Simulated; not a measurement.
# CoH3: what the settings do to the optical spectrum, part 2 of 2

Settings are changed, step by step, from a base run on CoH3.

DFT, PBE, plane-wave PAW, default files, scalar-relativistic, independent-particle optical response without local fields.

So far. Step 4 (Bands of the ground state alone): The conductivity's main peak above 1 eV stays at 5.99 eV and the Drude plasma energy along the first axis stays at 4.59 eV, in 39 % of the base run's time. Step 5 (Functional r2SCAN): The conductivity's main peak above 1 eV goes from 5.99 to 6.26 eV and the Drude plasma energy along the first axis goes from 4.59 to 4.49 eV, at about the same cost.

## Step 6: Volume, +6 % (continued)

The Im ε has structure finer than the step of the table below, so its rows give means over 1 eV, whole bins alone (the curve runs from 0.3 to 25 eV). Peaks (eV: height): base run 0.8: 26.5, 1.6: 27.7, 2.9: 13.8, 5.5: 16.3, 6.9: 12.0; volume, +6 % 1.4: 29.3, 2.6: 14.6, 5.7: 16.9, 6.5: 12.6.

The runs together. Im ε against photon energy; means over each step:

| photon energy (eV) | base run | volume, +6 % |
| --- | --- | --- |
| 1 | 24.7 | 26.8 |
| 2 | 19.1 | 17.3 |
| 3 | 9.76 | 8.71 |
| 4 | 4.80 | 5.52 |
| 5 | 9.50 | 12.0 |
| 6 | 12.9 | 11.8 |
| 7 | 8.97 | 9.04 |
| 8 | 7.61 | 6.53 |
| 9 | 5.12 | 4.34 |
| 10 | 4.20 | 3.85 |
| 11 | 3.06 | 2.99 |
| 12 | 4.05 | 4.06 |
| 13 | 3.33 | 2.70 |
| 14 | 2.53 | 2.29 |
| 15 | 2.19 | 1.84 |
| 16 | 1.66 | 1.49 |
| 17 | 1.42 | 1.17 |
| 18 | 1.03 | 0.788 |
| 19 | 0.749 | 0.608 |
| 20 | 0.586 | 0.504 |
| 21 | 0.507 | 0.494 |
| 22 | 0.509 | 0.508 |
| 23 | 0.509 | 0.501 |
| 24 | 0.519 | 0.453 |

The conductivity's main peak above 1 eV goes from 5.99 to 5.65 eV and the Drude plasma energy along the first axis goes from 4.59 to 4.43 eV, at about the same cost.

## Step 7: Line shape, Fermi-Dirac derivative

Only the lines' width or shape changes, not the transitions.

input.yaml

```yaml
crystal:
  lattice:
    - [2.611335, 0.0, 0.0]
    - [0.0, 2.611335, 0.0]
    - [0.0, 0.0, 2.611335]
  atoms:
    - { symbol: Co, position: [0.0, 0.0, 0.0] }
    - { symbol: H, position: [0.5, 0.5, 0.0] }
    - { symbol: H, position: [0.5, 0.0, 0.5] }
    - { symbol: H, position: [0.0, 0.5, 0.5] }
kpoints:
  mp_grid: { grid: [11, 11, 11] }
scf:
  occupations: { method: fermi_dirac, width: 0.1 }
hamiltonian:
  xc: pbe
  pseudopotentials: { kind: paw }
output:
  optics:
    e_range: [0, 25]
    de: 0.05
    sigma: 0.1
    scheme: fermi_dirac
    drude_damping: 0.03
    nscf_kmesh: { grid: [15, 15, 15] }
    bands: auto
```

On the command line:

```console
$ dft run input.yaml --threads 2 --pin off --max-ram 5120MiB --backend cpu --events-out ev --progress --plain --runs-dir out
```

Numbers of over 12 decimals in the logs are rounded to 6 here.

The program printed:

```text
[...]
Crystal: 4 atoms, lattice volume = 17.807 Å³
Basis set: ecut = 420 eV, 365 PW (Γ)
Bands: 14, of which v1, the nominal top of the filled ones, is band 10 counted from 1 (9 counted from 0)
[...]
k-points: 56 of 1331
[...]
SCF 1 converged in 8 iterations: F = -5172.761837 eV  dr2 = 1.40e-13
[...]
SCF converged after 8 iterations
Free energy (F): -5172.761837 eV
[...]
Fermi energy:    13.837444 eV
[...]
(head of the table of spectra)
# intraband_term = drude
# n_periodic_directions = 3
[...]
# eps1_interband_at_0_completed(xx yy zz) = 45.446690 45.446690 45.446690
# k_sum = mesh_cells
# eps2_relative_error = 0.0015
# drude_weight_relative_error = 0.0039
# eps1_interband_at_0_relative_error = 0.0037
# f_sum_interband_n_eff(xx yy zz) = 12.644546 12.644546 12.644546
# f_sum_interband_n_eff_momentum_only(xx yy zz) = 7.878522 7.878522 7.878522
# fermi_ev = 13.840163
# fermi_mp_grid = 15 15 15
# fermi_mp_shift = 0 0 0
# occupation_method = fermi_dirac
# smearing_width_ev = 1e-1
# drude_damping_ev = 3e-2
[...]
# drude_plasma_energy_ev(xx yy zz) = 4.594137 4.594137 4.594137
# f_sum_intraband_n_eff(xx yy zz) = 0.272572 0.272572 0.272572
# f_sum_n_eff(xx yy zz) = 12.917118 12.917118 12.917118 of n_electrons = 20.000000
```

Run time: 50 s. Hardware: 2 threads of Arm Neoverse V1, shared host; peak memory 0.73 GiB; 99 s of CPU time.

This step gave:

| Property | Result |
| --- | --- |
| main peak of the optical conductivity above 1 eV, first axis | 5.972 eV |
| Drude plasma energy, first axis | 4.594 eV |
| spectra valid up to | 70.6729 eV |
| program's estimate of the k-sum error in Im epsilon | 0.15 % |
| electrons in the f-sum | 12.92 |

The Im ε has structure finer than the step of the table below, so its rows give means over 0.5 eV, whole bins alone (the curve runs from 0.3 to 25 eV). Peaks (eV: height): base run 0.80: 26.5, 1.55: 27.7, 2.85: 13.8, 5.50: 16.3, 6.90: 12.0; line shape, Fermi-Dirac derivative 1.55: 25.7, 5.95: 14.4.

The runs together. Im ε against photon energy; means over each step:

| photon energy (eV) | base run | line shape, Fermi-Dirac derivative |
| --- | --- | --- |
| 1.0 | 24.8 | 24.5 |
| 1.5 | 25.5 | 24.9 |
| 2.0 | 19.0 | 19.0 |
| 2.5 | 11.4 | 12.1 |
| 3.0 | 11.1 | 10.6 |
| 3.5 | 5.45 | 5.73 |
| 4.0 | 4.54 | 4.66 |
| 4.5 | 6.05 | 6.20 |
| 5.0 | 9.12 | 9.24 |
| 5.5 | 13.6 | 13.3 |
| 6.0 | 14.0 | 13.6 |
| 6.5 | 8.69 | 9.42 |
| 7.0 | 10.2 | 9.75 |
| 7.5 | 8.07 | 8.14 |
| 8.0 | 7.68 | 7.64 |
| 8.5 | 6.16 | 6.21 |
| 9.0 | 5.03 | 5.07 |
| 9.5 | 4.47 | 4.47 |
| 10.0 | 4.16 | 4.17 |
| 10.5 | 3.91 | 3.88 |
| 11.0 | 3.02 | 3.04 |
| 11.5 | 2.57 | 2.71 |
| 12.0 | 4.30 | 4.19 |
| 12.5 | 4.46 | 4.39 |
| 13.0 | 3.24 | 3.28 |
| 13.5 | 2.78 | 2.79 |
| 14.0 | 2.52 | 2.52 |
| 14.5 | 2.39 | 2.38 |
| 15.0 | 2.17 | 2.18 |
| 15.5 | 1.92 | 1.91 |
| 16.0 | 1.65 | 1.66 |
| 16.5 | 1.51 | 1.51 |
| 17.0 | 1.41 | 1.41 |
| 17.5 | 1.31 | 1.29 |
| 18.0 | 0.996 | 1.01 |
| 18.5 | 0.824 | 0.830 |
| 19.0 | 0.765 | 0.759 |
| 19.5 | 0.656 | 0.658 |
| 20.0 | 0.588 | 0.587 |
| 20.5 | 0.524 | 0.527 |
| 21.0 | 0.508 | 0.507 |
| 21.5 | 0.497 | 0.498 |
| 22.0 | 0.514 | 0.512 |
| 22.5 | 0.504 | 0.506 |
| 23.0 | 0.505 | 0.506 |
| 23.5 | 0.522 | 0.519 |
| 24.0 | 0.514 | 0.516 |
| 24.5 | 0.526 | 0.521 |

The conductivity's main peak above 1 eV goes from 5.99 to 5.97 eV and the Drude plasma energy along the first axis stays at 4.59 eV, at 1.5 times the base run's time.

## Step 8: Cost and result

Times are for 2 threads of Arm Neoverse V1, shared host. The runs compared:

| no. | run | Drude plasma energy, first axis (eV) | time | memory (GiB) |
| --- | --- | --- | --- | --- |
| 1 | spectrum | 4.594 | 32 s | 0.72 |
| 2 | sum at the mesh points, 15×15×15 (k not converged) | 4.813 | 10 s | 0.34 |
| 3 | bands of the ground state alone | 4.594 | 13 s | 0.65 |
| 4 | functional r2SCAN | 4.487 | 38 s | 0.79 |
| 5 | volume, +6 % | 4.433 | 34 s | 0.73 |
| 6 | line shape, Fermi-Dirac derivative | 4.594 | 50 s | 0.73 |

## Step 9: Summary of results

* main peak of the optical conductivity above 1 eV, first axis: 5.99 eV
* Drude plasma energy, first axis: 4.59 eV

The Drude plasma energy along the first axis moves most in “sum at the mesh points, 15×15×15” (+5 %), “volume, +6 %” (-4 %) and “functional r2SCAN” (-2 %). It changes by under 1 % in “bands of the ground state alone” and “line shape, Fermi-Dirac derivative”. Along x the bare Drude plasma energy is 4.6 eV; Re ε first rises through zero at 0.99 eV, far lower, because interband transitions screen the carriers. Im ε is 25 there, so the loss peak at that energy is weak. Across the runs of step 8 the Drude plasma energy, first axis runs from 4.43 eV (volume, +6 %) to 4.81 eV (sum at the mesh points, 15×15×15 (k not converged)), while the wall time spans a factor of 4.9. In the base run ε includes the program's bounded estimate of what the bands above those summed add. The carriers' damping of 0.03 eV is typed, not computed; at 0.8 eV the carriers give 5 % of Im ε along the first axis; the rest comes from the sum over bands, which at low energy also holds close bands and the noise of the mesh. The run has no spin polarisation. A start with parallel moments lost them; other magnetic orders weren't tried. The Fermi-Dirac width of 0.1 eV acts as an electron temperature of 1200 K in the carriers' term.

[Logs are printed without paths, hosts, clocks, repeated set-up lines and the standing remarks that a program may print on its own settings, such as how far it seeks lower states.]

[Hosts, paths, dates, database ids (printed as entryN), source tags and the programs' standing remarks are cut or masked in the printed files.]
